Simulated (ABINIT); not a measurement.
# CsBH4 (F-43m): G0W0 with ABINIT, start to end

How does a plane-wave GW calculation on CsBH4 (F-43m) run from the first input to the gap?

Program: ABINIT 10.8.3. Level of theory: LDA and many-body steps on it, plane waves. Results are calculated unless marked as measured.

**1. Set-up**

The structure is cubic, space group F-43m (No. 216). Conventional cell: a = 7.332 Å, b = 7.332 Å, c = 7.332 Å, α = 90.00°, β = 90.00°, γ = 90.00°. Cs has 12 H at 3.12 Å and 6 B at 3.67 Å nearest. Nearest to B lie 4 H at 1.23 Å and 6 Cs at 3.67 Å. Nearest to H lie 1 B at 1.23 Å and 3 H at 2.00 Å and 3 Cs at 3.12 Å. Farther neighbours are not listed.

The cell and positions are those that the Materials Project relaxed with its own functionals (PBE, PBE+U or r2SCAN), kept fixed. Spin-orbit coupling is left out unless a step names it.

**2. Ground state**

This step: ABINIT 10.8.3; DFT, LDA, plane waves, norm-conserving pseudopotentials.

The ground-state density comes first.

Contents of run.abi:

```
acell 3*1.0 Angstrom
rprim 
  0.000000000000 3.665985860000 3.665985860000
  3.665985860000 0.000000000000 3.665985860000
  3.665985860000 3.665985860000 0.000000000000
ntypat 3
znucl 55 5 1
natom 6
typat 1 2 3 3 3 3
xred 
  0.000000000000 0.000000000000 0.000000000000
  0.500000000000 0.500000000000 0.500000000000
  0.596621622500 0.596621622500 0.596621622500
  0.210135132500 0.596621622500 0.596621622500
  0.596621622500 0.596621622500 0.210135132500
  0.596621622500 0.210135132500 0.596621622500
pp_dirpath "pseudos"
pseudos "Cs.upf, B.upf, H.upf"
ecut 34
ngkpt 6 6 6
nshiftk 1
shiftk 0 0 0
kptopt 1
chksymbreak 0
nband 15
occopt 1
tolvrs 1e-10
nstep 60
prtwf 0
optforces 0
optstress 0
indata_prefix "in"
outdata_prefix "out"
tmpdata_prefix "tmp"
```

Run with:

```console
OMP_NUM_THREADS=1 mpirun -n 4 abinit run.abi > log
```

Numbers of over 12 decimals in the logs are rounded to 6 here.

The log of the run:

```text
.Version 10.8.3 of ABINIT. v10.8.2 released Aug 2026.

 Symmetries : space group F-4 3 m (#216); Bravais cF (face-center cubic)
================================================================================
 Values of the parameters that define the memory need of the present run
     intxc =       0    ionmov =       0      iscf =       7    lmnmax =       8
     lnmax =       8     mgfft =      54  mpssoang =       4    mqgrid =    3001
     natom =       6  nloc_mem =       1    nspden =       1   nspinor =       1
    nsppol =       1      nsym =      24    n1xccc =    2501    ntypat =       3
    occopt =       1   xclevel =       1
-    mband =          15        mffmem =           1         mkmem =           4
       mpw =        6315          nfft =      157464          nkpt =          16
================================================================================
  Rough estimation (10% accuracy) of disk space for files :
================================================================================

--------------------------------------------------------------------------------
------------- Echo of variables that govern the present computation ------------
--------------------------------------------------------------------------------
 -outvars: echo values of preprocessed input variables --------
            acell      1.8897261259E+00  1.8897261259E+00  1.8897261259E+00 Bohr

      chksymbreak           0
             ecut      3.40000000E+01 Hartree
-          fftalg         312

              ixc       -1012
              kpt      0.00000000E+00  0.00000000E+00  0.00000000E+00
                       1.66666667E-01  0.00000000E+00  0.00000000E+00
                       3.33333333E-01  0.00000000E+00  0.00000000E+00
                       5.00000000E-01  0.00000000E+00  0.00000000E+00
                       1.66666667E-01  1.66666667E-01  0.00000000E+00
                       3.33333333E-01  1.66666667E-01  0.00000000E+00
                       5.00000000E-01  1.66666667E-01  0.00000000E+00
                      -3.33333333E-01  1.66666667E-01  0.00000000E+00
                      -1.66666667E-01  1.66666667E-01  0.00000000E+00
   [... 5 further rows ...]
                      -3.33333333E-01  3.33333333E-01  1.66666667E-01
                      -3.33333333E-01  5.00000000E-01  1.66666667E-01
         kptrlatt        6    0    0      0    6    0      0    0    6
          kptrlen      5.87835623E+01
P           mkmem           4
            natom           6
            nband          15
            ngfft          54      54      54
             nkpt          16
            nstep          60
             nsym          24
           ntypat           3
              occ      2.000000  2.000000  2.000000  2.000000  2.000000  2.000000
                       2.000000  2.000000  0.000000  0.000000  0.000000  0.000000
[...]
optforces           0
        optstress           0
            prtwf           0
            rprim      0.0000000000E+00  3.6659858600E+00  3.6659858600E+00
[...]
spgroup         216

           tolvrs      1.00000000E-10

             xred      0.0000000000E+00  0.0000000000E+00  0.0000000000E+00
[...]
znucl       55.00000    5.00000    1.00000

================================================================================

 chkinp: Checking input parameters for consistency.

================================================================================
== DATASET  1 ==================================================================
-   mpi_nproc: 4, omp_nthreads: 1 (-1 if OMP is not activated)

--- !DatasetInfo
iteration_state: {dtset: 1, }
dimensions: {natom: 6, nkpt: 16, mband: 15, nsppol: 1, nspinor: 1, nspden: 1, mpw: 6315, }
cutoff_energies: {ecut:  34.0, pawecutdg:  -1.0, }
electrons: {nelect:   1.60000000E+01, charge:   0.00000000E+00, occopt:   1.00000000E+00, tsmear:   1.00000000E-02, }

 Real(R)+Recip(G) space primitive vectors, cartesian coordinates (Bohr,Bohr^-1):
 R(1)=  0.0000000  6.9277093  6.9277093  G(1)= -0.0721739  0.0721739  0.0721739
 R(2)=  6.9277093  0.0000000  6.9277093  G(2)=  0.0721739 -0.0721739  0.0721739
 R(3)=  6.9277093  6.9277093  0.0000000  G(3)=  0.0721739  0.0721739 -0.0721739
 Unit cell volume ucvol=  6.6496526E+02 bohr^3
 Angles (23,13,12)=  6.00000000E+01  6.00000000E+01  6.00000000E+01 degrees

 getcut: wavevector=  0.0000  0.0000  0.0000  ngfft=  54  54  54
         ecut(hartree)=     34.000   => boxcut(ratio)=   2.10055

--- Pseudopotential description ------------------------------------------------
- Cs Generated using ONCVPSP code by D. R. Hamann
- 55.00000   9.00000  201201                  znucl, zion, pspdat
12 -1012 3 -1 2328                            pspcod,pspxc,lmax,lloc,mmax
     nproj     2     2     2     2
  pspatm : epsatm=   21.68725381
         --- l  ekb(1:nproj) -->
[...]
pspatm: atomic psp has been read  and splines computed

- B Generated using ONCVPSP code by D. R. Hamann
-  5.00000   3.00000  180309                  znucl, zion, pspdat
12 -1012 1 -1 1498                            pspcod,pspxc,lmax,lloc,mmax
     nproj     2     2     0     0
  pspatm : epsatm=    3.19369156
         --- l  ekb(1:nproj) -->
[...]
pspatm: atomic psp has been read  and splines computed

- H Generated using ONCVPSP code by D. R. Hamann
-  1.00000   1.00000  180309                  znucl, zion, pspdat
12 -1012 1 -1 1180                            pspcod,pspxc,lmax,lloc,mmax
     nproj     2     1     0     0
  pspatm : epsatm=    0.35439867
         --- l  ekb(1:nproj) -->
[...]
1   -0.275071
 pspatm: atomic psp has been read  and splines computed

   4.20776641E+02                                ecore*ucvol(ha*bohr**3)
--------------------------------------------------------------------------------

_setup2: Arith. and geom. avg. npw (full set) are    6294.690    6294.675

================================================================================

--- !BeginCycle
iteration_state: {dtset: 1, }
solver: {iscf: 7, nstep: 60, nline: 4, wfoptalg: 0, }
tolerances: {tolvrs: 1.00E-10, }

     iter   Etot(hartree)      deltaE(h)  residm     vres2
 ETOT  1  -28.609220240205    -2.861E+01 2.614E-02 2.042E+03
 ETOT  2  -28.766255945316    -1.570E-01 2.249E-02 5.237E+01
 ETOT  3  -28.772993362620    -6.737E-03 1.209E-03 2.290E+01
 ETOT  4  -28.774452862985    -1.460E-03 1.179E-03 1.677E-01
 ETOT  5  -28.774463527331    -1.066E-05 4.108E-04 2.440E-02
 ETOT  6  -28.774464174025    -6.467E-07 3.579E-04 4.599E-03
 ETOT  7  -28.774464457313    -2.833E-07 1.730E-04 2.196E-04
 ETOT  8  -28.774464488284    -3.097E-08 1.692E-04 4.476E-06
 ETOT  9  -28.774464490208    -1.924E-09 5.917E-05 9.873E-08
 ETOT 10  -28.774464490345    -1.372E-10 6.905E-05 1.108E-07
 ETOT 11  -28.774464490375    -2.963E-11 2.489E-05 2.131E-08
 ETOT 12  -28.774464490379    -4.121E-12 3.095E-05 1.115E-10
 ETOT 13  -28.774464490380    -1.048E-12 7.964E-06 4.672E-11

 At SCF step   13       vres2   =  4.67E-11 < tolvrs=  1.00E-10 =>converged.

--- !ResultsGS
iteration_state: {dtset: 1, }
comment   : Summary of ground state results
lattice_vectors:
- [  0.0000000,   6.9277093,   6.9277093, ]
- [  6.9277093,   0.0000000,   6.9277093, ]
- [  6.9277093,   6.9277093,   0.0000000, ]
lattice_lengths: [   9.79726,    9.79726,    9.79726, ]
lattice_angles: [ 60.000,  60.000,  60.000, ] # degrees, (23, 13, 12)
lattice_volume:   6.6496526E+02
convergence: {deltae: -1.048E-12, res2:  4.672E-11, residm:  7.964E-06, diffor:  0.000E+00, }
etotal    :  -2.87744645E+01
entropy   :   0.00000000E+00
fermie    :  -7.04169207E-02
cartesian_stress_tensor: null
pressure_GPa: null
xred      :
- [  0.0000E+00,   0.0000E+00,   0.0000E+00, Cs]
- [  5.0000E-01,   5.0000E-01,   5.0000E-01,  B]
- [  5.9662E-01,   5.9662E-01,   5.9662E-01,  H]
- [  2.1014E-01,   5.9662E-01,   5.9662E-01,  H]
- [  5.9662E-01,   5.9662E-01,   2.1014E-01,  H]
- [  5.9662E-01,   2.1014E-01,   5.9662E-01,  H]
cartesian_forces: null
force_length_stats: {min: null, max: null, mean: null, }

 Integrated electronic density in atomic spheres:
 ------------------------------------------------
 Atom  Sphere_radius  Integrated_density
[...]
================================================================================

 ----iterations are completed or convergence reached----

 Mean square residual over all n,k,spin=   87.612E-09; max=  79.644E-07
 reduced coordinates (array xred) for    6 atoms
[...]
0.500000000000      0.500000000000      0.500000000000
       0.596621622500      0.596621622500      0.596621622500
       0.210135132500      0.596621622500      0.596621622500
       0.596621622500      0.596621622500      0.210135132500
       0.596621622500      0.210135132500      0.596621622500
 rms dE/dt=  0.0000E+00; max dE/dt=  0.0000E+00; dE/dt below (all hartree)
    1       0.000000000000      0.000000000000      0.000000000000
    2       0.000000000000      0.000000000000      0.000000000000
    3       0.000000000000      0.000000000000      0.000000000000
    4       0.000000000000      0.000000000000      0.000000000000
    5       0.000000000000      0.000000000000      0.000000000000
    6       0.000000000000      0.000000000000      0.000000000000

 cartesian coordinates (angstrom) at end:
    1      0.000000     0.000000     0.000000
    2      3.665986     3.665986     3.665986
    3      4.374413     4.374413     4.374413
    4      4.374413     2.957559     2.957559
    5      2.957559     2.957559     4.374413
    6      2.957559     4.374413     2.957559
 length scales=  1.889726125908  1.889726125908  1.889726125908 bohr
              =  1.000000000000  1.000000000000  1.000000000000 angstroms
 prteigrs : about to open file out_EIG
 Fermi (or HOMO) energy (hartree) =  -0.07042   Average Vxc (hartree)=  -0.28010
 Eigenvalues (hartree) for nkpt=  16  k points:
 kpt#   1, nband= 15, wtk=  0.00463, kpt=  0.0000  0.0000  0.0000 (reduced coord)
  -0.75550   -0.26885   -0.26641   -0.26641   -0.26641   -0.07138   -0.07138   -0.07138
   0.13815    0.17559    0.17559    0.17559    0.22152    0.22152    0.27265
 prteigrs : prtvol=0 or 1, do not print more k-points.

--- !EnergyTerms
iteration_state     : {dtset: 1, }
comment             : Components of total free energy in Hartree
kinetic             :  9.43980549959944E+00
hartree             :  4.96165296798376E+00
xc                  : -9.45782627656058E+00
Ewald energy        : -1.87394809583916E+01
psp_core            :  6.32779888580177E-01
local_psp           : -1.86258035853320E+01
non_local_psp       :  3.01440797374079E+00
total_energy        : -2.87744644903799E+01
total_energy_eV     : -7.82993067268994E+02
band_energy         : -4.13567205246430E+00

== END DATASET(S) ==============================================================
================================================================================

 -outvars: echo values of variables after computation  --------
           etotal     -2.8774464490E+01
            nband          15
             nkpt          16
          spgroup         216
 [... the other variables as echoed above ...]

 Calculation completed.
```

It took 23 s on 4 MPI ranks of Arm Neoverse V1, shared host; peak memory 0.4 GiB; 92 s of CPU time.

Numbers from this step:

```
total energy               : -782.9931 eV
gap                        : 5.297 eV
k of the valence top       : 0.5, 0.5, 0
k of the conduction bottom : 0.5, 0.5, 0
least direct gap           : 5.297 eV
```

The gap is direct, at (0.500, 0.500, 0.000).

[end of part 1 of 3]

[Paths, hosts, dates, memory and timing lines, banners, echoed tables and standing remarks are left out of the program output.]

[Logs are printed without paths, hosts, clocks, repeated set-up lines and the standing remarks that a program may print on its own settings, such as how far it seeks lower states.]

[Runs of the session that timed out or met a known fault of the program may be left out.]

[Hosts, paths, dates, database ids (printed as entryN), source tags and the programs' standing remarks are cut or masked in the printed files.]

[G0W0 gaps are taken among the corrected bands and points alone; a level outside them can change the order at an edge.]

[Where the unnamed code stands beside ABINIT at settings called matched, ABINIT's density can come from a denser mesh and the files from another edition; pairs whose starting gaps differed by over 0.03 eV were left out, so agreement reads better than it is.]
